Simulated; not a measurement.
## Optical spectrum of AlN, level by level

How far do the settings move the optical read-outs of AlN? The cell comes from an older database entry, whose edges can differ from later determinations, mostly by under a per cent.

Main program and level: unnamed code; DFT, PBE, plane-wave PAW, default files, scalar-relativistic, independent-particle optical response without local fields.

The database entry behind the starting cell differs from later determinations by our own check (inner coordinate u about 0.002 short), so it need not match the best structure at ambient conditions.

In doubt: masses and optical values from hybrid runs of this build are listed as unsure, which bears on optical spectra.

### Step 1. The starting structure

It takes space group P6_3mc (No. 186, hexagonal). The conventional cell has a = 3.113 Å, b = 3.113 Å, c = 4.981 Å, α = 90.00°, β = 90.00°, γ = 120.00°. Nearest to Al lie 4 N at 1.89 Å. Nearest to N lie 4 Al at 1.89 Å. Farther neighbours and most contacts between anions are not listed.

### Step 2. Spectrum

The spectrum is a sum over vertical transitions between filled and empty bands at the fixed density, so many empty bands are needed.

File input.yaml:

```yaml
crystal:
  lattice:
    - [3.113, 0.0, 0.0]
    - [-1.5565, 2.695937082, 0.0]
    - [0.0, 0.0, 4.981]
  atoms:
    - { symbol: Al, position: [0.6666666667, 0.3333333333, 0.5] }
    - { symbol: Al, position: [0.3333333333, 0.6666666667, 0.0] }
    - { symbol: "N", position: [0.6666666667, 0.3333333333, 0.88] }
    - { symbol: "N", position: [0.3333333333, 0.6666666667, 0.38] }
kpoints:
  mp_grid: { grid: [8, 8, 5] }
scf:
  occupations: { method: fixed }
hamiltonian:
  xc: pbe
  pseudopotentials: { kind: paw }
output:
  optics:
    e_range: [0, 20]
    de: 0.05
    sigma: 0.1
    nscf_kmesh: { grid: [12, 12, 6] }
    bands: { spectra_wanted_up_to: 20 }
```

Command:

```sh
$ dft run input.yaml --threads 4 --pin off --max-ram 8192MiB --backend cpu --events-out ev --progress --plain --runs-dir out
```

Numbers of over 12 decimals in the logs are rounded to 6 here.

The program printed:

```text
[...]
Crystal: 4 atoms, lattice volume = 41.803 Å³
Basis set: ecut = 420 eV, 809 PW (Γ)
Bands: 12, of which v1, the nominal top of the filled ones, is band 8 counted from 1 (7 counted from 0)
[...]
Space group: P63mc (ITA 186), of the structure as read, at distance tolerance 3.5e-5 Å
k-points: 30 of 320 (time reversal used)
[...]
preconditioner: auto → none  [insulator: Δε(μ)=4.209 eV  Ē_g=13.125 eV  n_scr=2 (ndim 8)  ℏωp=23.0 eV  f_vac=0.000  ε∞_Penn≈4.1]
[...]
SCF 1 converged in 7 iterations: F = -1848.497750 eV  dr2 = 7.34e-13
[...]
SCF converged after 7 iterations
Free energy (F): -1848.497750 eV
[...]
Fermi energy:    7.119498 eV
[...]
(head of the table of spectra)
# eps_inf(xx yy zz) = 4.589924 4.589924 4.772331
# eps_inf_bands = all
# eps_inf_summed_bands(xx yy zz) = 4.553137 4.553137 4.735980
# eps_inf_completed(xx yy zz) = 4.589924 4.589924 4.772331
# k_sum = mesh_cells
# eps2_relative_error = 0.0012
# eps_inf_relative_error = 0.0038
# f_sum_n_eff(xx yy zz) = 12.415622 12.415622 12.407312 of n_electrons = 16.000000
# f_sum_n_eff_momentum_only(xx yy zz) = 13.208674 13.208674 13.223000
# n_bands = 31
# n_bands_set_by = photon_energy
# valid_up_to_ev = 30.295759
# evaluated_top_ev = 48.550000
# all_electron_strengths = true
# band_completion = completed
# lanczos_steps = 8
# wanted_up_to_ev = 20.000000
# change_inside_cells = 0.0012 (estimated)
```

Elapsed: 14 s, on 4 threads of Arm Neoverse V1, shared host; peak memory 0.68 GiB.

This step gave:

```
electronic dielectric constant ε∞, mean over x, y and z (by symmetry where fewer were run) : 4.651
absorption onset, first axis (α over 10⁴ cm⁻¹, or the direct gap if that lies higher)      : 4.380 eV
main peak of Im epsilon, first axis                                                        : 7.959 eV
least direct gap on the mesh                                                               : 4.213 eV
bands summed                                                                               : 31
spectra valid up to                                                                        : 30.30 eV
program's estimate of the k-sum error in Im epsilon                                        : 0.12 %
electrons in the f-sum                                                                     : 12.42
```

The Im ε has structure finer than the step of the table below, so its rows give means over 0.5 eV, whole bins alone (the curve runs from 0 to 20 eV). Peaks (eV: height): E ∥ x or y 7.95: 10.0, 10.80: 7.49, 11.80: 6.00; E ∥ z 6.70: 10.2, 7.50: 10.1, 9.90: 7.65, 10.60: 6.32, 11.80: 7.90.

Im ε against photon energy; means over each step:

```csv
photon energy (eV),E ∥ x or y,E ∥ z
3.5,0,0
4.0,4.3e-4,0.0241
4.5,0.326,0.537
5.0,0.800,0.894
5.5,1.04,1.14
6.0,2.08,3.27
6.5,4.51,8.66
7.0,6.73,9.27
7.5,8.52,9.08
8.0,9.20,5.14
8.5,6.40,3.63
9.0,5.77,4.03
9.5,4.04,6.34
10.0,4.55,6.42
10.5,5.29,5.43
11.0,5.90,4.17
11.5,4.85,4.99
12.0,5.52,6.38
12.5,5.41,4.85
13.0,4.70,4.25
13.5,3.52,2.98
14.0,2.95,2.48
14.5,2.43,2.30
15.0,1.74,1.97
15.5,1.39,1.49
16.0,1.19,1.19
16.5,1.03,0.993
17.0,0.945,0.932
17.5,0.612,0.648
18.0,0.460,0.440
18.5,0.440,0.396
19.0,0.411,0.433
19.5,0.371,0.422
```

### Step 3. Base functional on a coarse mesh, 8×8×5

A hybrid is affordable only on a coarse mesh and without interpolation, so the base functional is run as a yardstick in that way too.

input.yaml, the sections that differ from step 2:

```yaml
kpoints:
  mp_grid: { grid: [6, 6, 4] }
scf:
  occupations: { method: fixed }
  n_extra_bands: 16
output:
  optics:
    e_range: [0, 15]
    de: 0.05
    sigma: 0.2
    nscf_kmesh: { grid: [8, 8, 5] }
    kdotp_interpolation: "off"
    bands: scf
# crystal, hamiltonian: as in step 2
```

The program printed:

```text
[...]
Crystal: 4 atoms, lattice volume = 41.803 Å³
Basis set: ecut = 420 eV, 809 PW (Γ)
Bands: 24, of which v1, the nominal top of the filled ones, is band 8 counted from 1 (7 counted from 0)
[...]
k-points: 21 of 144 (time reversal used)
[...]
SCF 1 converged in 6 iterations: F = -1848.496645 eV  dr2 = 8.74e-12
[...]
SCF converged after 6 iterations
Free energy (F): -1848.496645 eV
[...]
Fermi energy:    7.120254 eV
[...]
(head of the table of spectra)
# eps_inf(xx yy zz) = 4.527502 4.527502 4.705486
# eps_inf_bands = summed_by_request
# eps_inf_summed_bands(xx yy zz) = 4.527502 4.527502 4.705486
# k_sum = mesh_points (output.optics.kdotp_interpolation: off)
# eps_inf_relative_error = 0.0119
# f_sum_n_eff(xx yy zz) = 11.424011 11.424011 11.398250 of n_electrons = 16.000000
# f_sum_n_eff_momentum_only(xx yy zz) = 12.441355 12.441355 12.449878
# n_bands = 24
# valid_up_to_ev = 20.504166
# evaluated_top_ev = 39.600000
# all_electron_strengths = true
```

Elapsed: 1.7 s, on 4 threads; peak memory 0.29 GiB.

Read-outs, printed or worked out from the files:

```
electronic dielectric constant ε∞, mean over x, y and z (by symmetry where fewer were run) : 4.587
bands summed                                                                               : 24
spectra valid up to                                                                        : 20.50 eV
electrons in the f-sum                                                                     : 11.42
```

The sum runs over mesh points 0.29 Å⁻¹ apart with no interpolation, so peaks are partly noise of the mesh and static values carry its error.

The runs together, line E ∥ x or y. Table of Im ε, E ∥ x or y by photon energy; read off at these points:

```csv
photon energy (eV),base run,"base functional on a coarse mesh, 8×8×5"
3.0,0,0
4.0,0,0.0129
5.0,0.806,0.708
6.0,1.99,1.97
7.0,6.62,7.25
7.6,9.00,10.6
8.0,9.92,8.75
9.0,5.81,6.90
10.0,4.80,5.47
10.8,7.49,5.72
11.0,5.86,5.11
11.8,6.00,6.49
12.0,5.29,5.48
13.0,5.00,4.62
14.0,2.93,2.73
15.0,1.72,2.18
16.0,1.19,-
17.0,1.03,-
18.0,0.454,-
19.0,0.410,-
20.0,0.315,-
```

ε∞ goes from 4.65 to 4.59 and the least direct gap stays at 4.21 eV, in 12 % of the base run's time. The lines are 0.2 eV wide here and 0.1 eV there, which moves peaks by itself. This run lacks the estimate for the higher bands; the summed bands alone gave 4.61 in the other.

### Step 4. Hybrid HSE06

A hybrid functional mixes in exact exchange, which opens the gap towards quasiparticle values at a higher cost.

This step: DFT, HSE06, plane-wave PAW, default files, scalar-relativistic, independent-particle optical response without local fields.

Edit input.yaml of step 3 so:

```diff
@@ -16,3 +16,3 @@
 hamiltonian:
-  xc: pbe
+  xc: hse06
   pseudopotentials: { kind: paw }
@@ -23,4 +23,3 @@
     sigma: 0.2
-    nscf_kmesh: { grid: [8, 8, 5] }
-    kdotp_interpolation: "off"
+    nscf_kmesh: { grid: [9, 9, 5] }
     bands: scf
```

The program printed:

```text
[...]
Crystal: 4 atoms, lattice volume = 41.803 Å³
Basis set: ecut = 420 eV, 809 PW (Γ)
Bands: 24, of which v1, the nominal top of the filled ones, is band 8 counted from 1 (7 counted from 0)
[...]
k-points: 21 of 144 (time reversal used)
[...]
SCF 3 converged in 5 iterations: F = -1849.421244 eV  dr2 = 3.92e-12
[...]
SCF 4 converged in 2 iterations: F = -1849.421244 eV  dr2 = 2.29e-12
[...]
Free energy (F): -1849.421244 eV
[...]
Fermi energy:    6.200834 eV
[...]
(head of the table of spectra)
# eps_inf(xx yy zz) = 3.808281 3.808281 3.931046
# eps_inf_bands = summed_by_request
# eps_inf_summed_bands(xx yy zz) = 3.808281 3.808281 3.931046
# k_sum = mesh_points (a hybrid's exchange is known at the k-points alone)
# f_sum_n_eff(xx yy zz) = 12.812362 12.812362 12.775555 of n_electrons = 16.000000
# f_sum_n_eff_momentum_only(xx yy zz) = 10.969457 10.969457 10.966434
# n_bands = 24
# valid_up_to_ev = 17.123737
# evaluated_top_ev = 43.250000
# all_electron_strengths = true
```

Run time: 8 min. Hardware: 4 threads; peak memory 0.94 GiB; 31 min of CPU time.

This step gave:

- electronic dielectric constant ε∞, mean over x, y and z (by symmetry where fewer were run): 3.849
- least direct gap on the mesh: 5.580 eV
- spectra valid up to: 17.12 eV
- electrons in the f-sum: 12.81

The sum runs over mesh points 0.26 Å⁻¹ apart with no interpolation, so peaks are partly noise of the mesh and static values carry its error.

The Im ε, E ∥ x or y has structure finer than the step of the table below, so its rows give means over 0.5 eV, whole bins alone (the curve runs from 0 to 15 eV). Peaks (eV: height): yardstick 7.55: 10.7, 9.10: 7.53, 10.65: 6.60, 11.80: 6.49; hybrid HSE06 8.95: 8.99, 9.55: 7.77, 10.60: 6.80, 12.65: 5.84, 13.45: 5.74.

The runs together, line E ∥ x or y. Im ε, E ∥ x or y against photon energy; means over each step:

```csv
photon energy (eV),yardstick,hybrid HSE06
3.5,0,0
4.0,0.0686,0
4.5,0.360,0
5.0,0.776,3.1e-5
5.5,0.989,0.111
6.0,2.20,0.170
6.5,4.54,0.795
7.0,6.57,1.07
7.5,9.48,1.72
8.0,8.18,4.07
8.5,5.93,5.34
9.0,6.35,7.85
9.5,3.90,7.15
10.0,4.92,6.05
10.5,5.68,5.77
11.0,5.08,3.93
11.5,5.11,3.96
12.0,5.53,4.62
12.5,5.39,5.13
13.0,4.61,4.56
13.5,3.65,5.48
14.0,2.85,5.17
14.5,2.22,4.53
```

Against “base functional on a coarse mesh, 8×8×5”: ε∞ goes from 4.59 to 3.85 and the least direct gap goes from 4.21 to 5.58 eV, at 282 times that run's time.

### Step 5. Functional r2SCAN

The geometry of step 2 again, with the functional and the cutoff changed.

One rung up from the GGA: a meta-GGA.

This step: DFT, r2SCAN, plane-wave PAW, default files, scalar-relativistic, independent-particle optical response without local fields.

Edit input.yaml of step 4 so:

```diff
@@ -11,8 +11,7 @@
 kpoints:
-  mp_grid: { grid: [6, 6, 4] }
+  mp_grid: { grid: [8, 8, 5] }
 scf:
   occupations: { method: fixed }
-  n_extra_bands: 16
 hamiltonian:
-  xc: hse06
+  xc: r2scan
   pseudopotentials: { kind: paw }
@@ -20,6 +19,6 @@
   optics:
-    e_range: [0, 15]
+    e_range: [0, 20]
     de: 0.05
-    sigma: 0.2
-    nscf_kmesh: { grid: [9, 9, 5] }
-    bands: scf
+    sigma: 0.1
+    nscf_kmesh: { grid: [12, 12, 6] }
+    bands: { spectra_wanted_up_to: 20 }
```

Total energies of two functionals don't compare. The cutoff isn't typed and follows the default for these files.

The program printed:

```text
[...]
Crystal: 4 atoms, lattice volume = 41.803 Å³
Basis set: ecut = 500 eV, 1087 PW (Γ), exchange–correlation on 96×96×160 points (64 copies of the dense FFT grid, shifted against one another)
Bands: 12, of which v1, the nominal top of the filled ones, is band 8 counted from 1 (7 counted from 0)
[...]
k-points: 30 of 320 (time reversal used)
[...]
SCF 1 converged in 9 iterations: F = -1856.968577 eV  dr2 = 3.52e-12
[...]
SCF converged after 9 iterations
Free energy (F): -1856.968577 eV
[...]
Fermi energy:    6.859082 eV
[...]
(head of the table of spectra)
# eps_inf(xx yy zz) = 4.146138 4.146138 4.291826
# eps_inf_bands = all
# eps_inf_summed_bands(xx yy zz) = 4.111523 4.111523 4.257575
# eps_inf_completed(xx yy zz) = 4.146138 4.146138 4.291826
# k_sum = mesh_cells
# eps2_relative_error = 0.0012
# eps_inf_relative_error = 0.0038
# f_sum_n_eff(xx yy zz) = 13.108336 13.108336 13.099581 of n_electrons = 16.000000
# f_sum_n_eff_momentum_only(xx yy zz) = 12.645972 12.645972 12.659268
# n_bands = 31
# n_bands_set_by = photon_energy
# valid_up_to_ev = 31.842606
# evaluated_top_ev = 51.050000
# all_electron_strengths = true
# band_completion = completed
# lanczos_steps = 8
# wanted_up_to_ev = 20.000000
# change_inside_cells = 0.0008 (estimated)
```

Wall time 20 s (4 threads); peak memory 0.8 GiB; 78 s of CPU time.

Numbers from this step:

* electronic dielectric constant ε∞, mean over x, y and z (by symmetry where fewer were run): 4.195
* absorption onset, first axis (α over 10⁴ cm⁻¹, or the direct gap if that lies higher): 5.035 eV
* main peak of Im epsilon, first axis: 8.743 eV
* least direct gap on the mesh: 4.859 eV
* bands summed: 31
* spectra valid up to: 31.84 eV
* electrons in the f-sum: 13.11

The Im ε, E ∥ x or y has structure finer than the step of the table below, so its rows give means over 0.5 eV, whole bins alone (the curve runs from 0 to 20 eV). Peaks (eV: height): base run 7.95: 10.0, 10.80: 7.49, 11.80: 6.00; functional r2SCAN 8.75: 8.87, 11.70: 7.00, 12.65: 5.58.

The runs together, line E ∥ x or y. The Im ε, E ∥ x or y by photon energy; means over each step:

```csv
photon energy (eV),base run,functional r2SCAN
4.0,4.3e-4,0
4.5,0.326,0
5.0,0.800,0.127
5.5,1.04,0.610
6.0,2.08,0.852
6.5,4.51,1.24
7.0,6.73,3.16
7.5,8.52,5.26
8.0,9.20,6.99
8.5,6.40,8.01
9.0,5.77,7.38
9.5,4.04,5.40
10.0,4.55,4.69
10.5,5.29,3.54
11.0,5.90,4.44
11.5,4.85,5.73
12.0,5.52,4.86
12.5,5.41,4.94
13.0,4.70,5.12
13.5,3.52,4.80
14.0,2.95,4.35
14.5,2.43,3.32
15.0,1.74,2.90
15.5,1.39,2.37
16.0,1.19,1.70
16.5,1.03,1.36
17.0,0.945,1.17
17.5,0.612,1.03
18.0,0.460,0.937
18.5,0.440,0.681
19.0,0.411,0.477
19.5,0.371,0.441
```

ε∞ goes from 4.65 to 4.19, the least direct gap goes from 4.21 to 4.86 eV, the onset goes from 4.38 to 5.04 eV and the main peak goes from 7.96 to 8.74 eV, at 1.5 times the base run's time.

### Step 6. Functional LDA

The cell stays as it is, so only the potential changes with the functional.

This step: DFT, LDA, plane-wave PAW, default files, scalar-relativistic, independent-particle optical response without local fields.

Edit input.yaml of step 5 so:

```diff
@@ -15,3 +15,3 @@
 hamiltonian:
-  xc: r2scan
+  xc: lda
   pseudopotentials: { kind: paw }
```

The program printed:

```text
[...]
Crystal: 4 atoms, lattice volume = 41.803 Å³
Basis set: ecut = 420 eV, 809 PW (Γ)
Bands: 12, of which v1, the nominal top of the filled ones, is band 8 counted from 1 (7 counted from 0)
[...]
k-points: 30 of 320 (time reversal used)
[...]
SCF 1 converged in 7 iterations: F = -1779.698433 eV  dr2 = 4.80e-12
[...]
SCF converged after 7 iterations
Free energy (F): -1779.698433 eV
[...]
Fermi energy:    6.822122 eV
[...]
(head of the table of spectra)
# eps_inf(xx yy zz) = 4.669944 4.669944 4.849166
# eps_inf_bands = all
# eps_inf_summed_bands(xx yy zz) = 4.632460 4.632460 4.812073
# eps_inf_completed(xx yy zz) = 4.669944 4.669944 4.849166
# k_sum = mesh_cells
# eps2_relative_error = 0.0003
# eps_inf_relative_error = 0.0038
# f_sum_n_eff(xx yy zz) = 12.358016 12.358016 12.348994 of n_electrons = 16.000000
# f_sum_n_eff_momentum_only(xx yy zz) = 13.217566 13.217566 13.230057
# n_bands = 31
# n_bands_set_by = photon_energy
# valid_up_to_ev = 30.110804
# evaluated_top_ev = 48.100000
# all_electron_strengths = true
# band_completion = completed
# lanczos_steps = 8
# wanted_up_to_ev = 20.000000
# change_inside_cells = 0.0013 (estimated)
```

Wall time 20 s (4 threads); peak memory 0.69 GiB.

Read-outs, printed or worked out from the files:

| Property | Result |
| --- | --- |
| electronic dielectric constant ε∞, mean over x, y and z (by symmetry where fewer were run) | 4.730 |
| absorption onset, first axis (α over 10⁴ cm⁻¹, or the direct gap if that lies higher) | 4.406 eV |
| main peak of Im epsilon, first axis | 7.831 eV |
| least direct gap on the mesh | 4.239 eV |
| spectra valid up to | 30.11 eV |
| program's estimate of the k-sum error in Im epsilon | 0.03 % |
| electrons in the f-sum | 12.36 |

[end of part 1 of 2]

[Logs are printed without paths, hosts, clocks, repeated set-up lines and the standing remarks that a program may print on its own settings, such as how far it seeks lower states.]

[Hosts, paths, dates, database ids (printed as entryN), source tags and the programs' standing remarks are cut or masked in the printed files.]
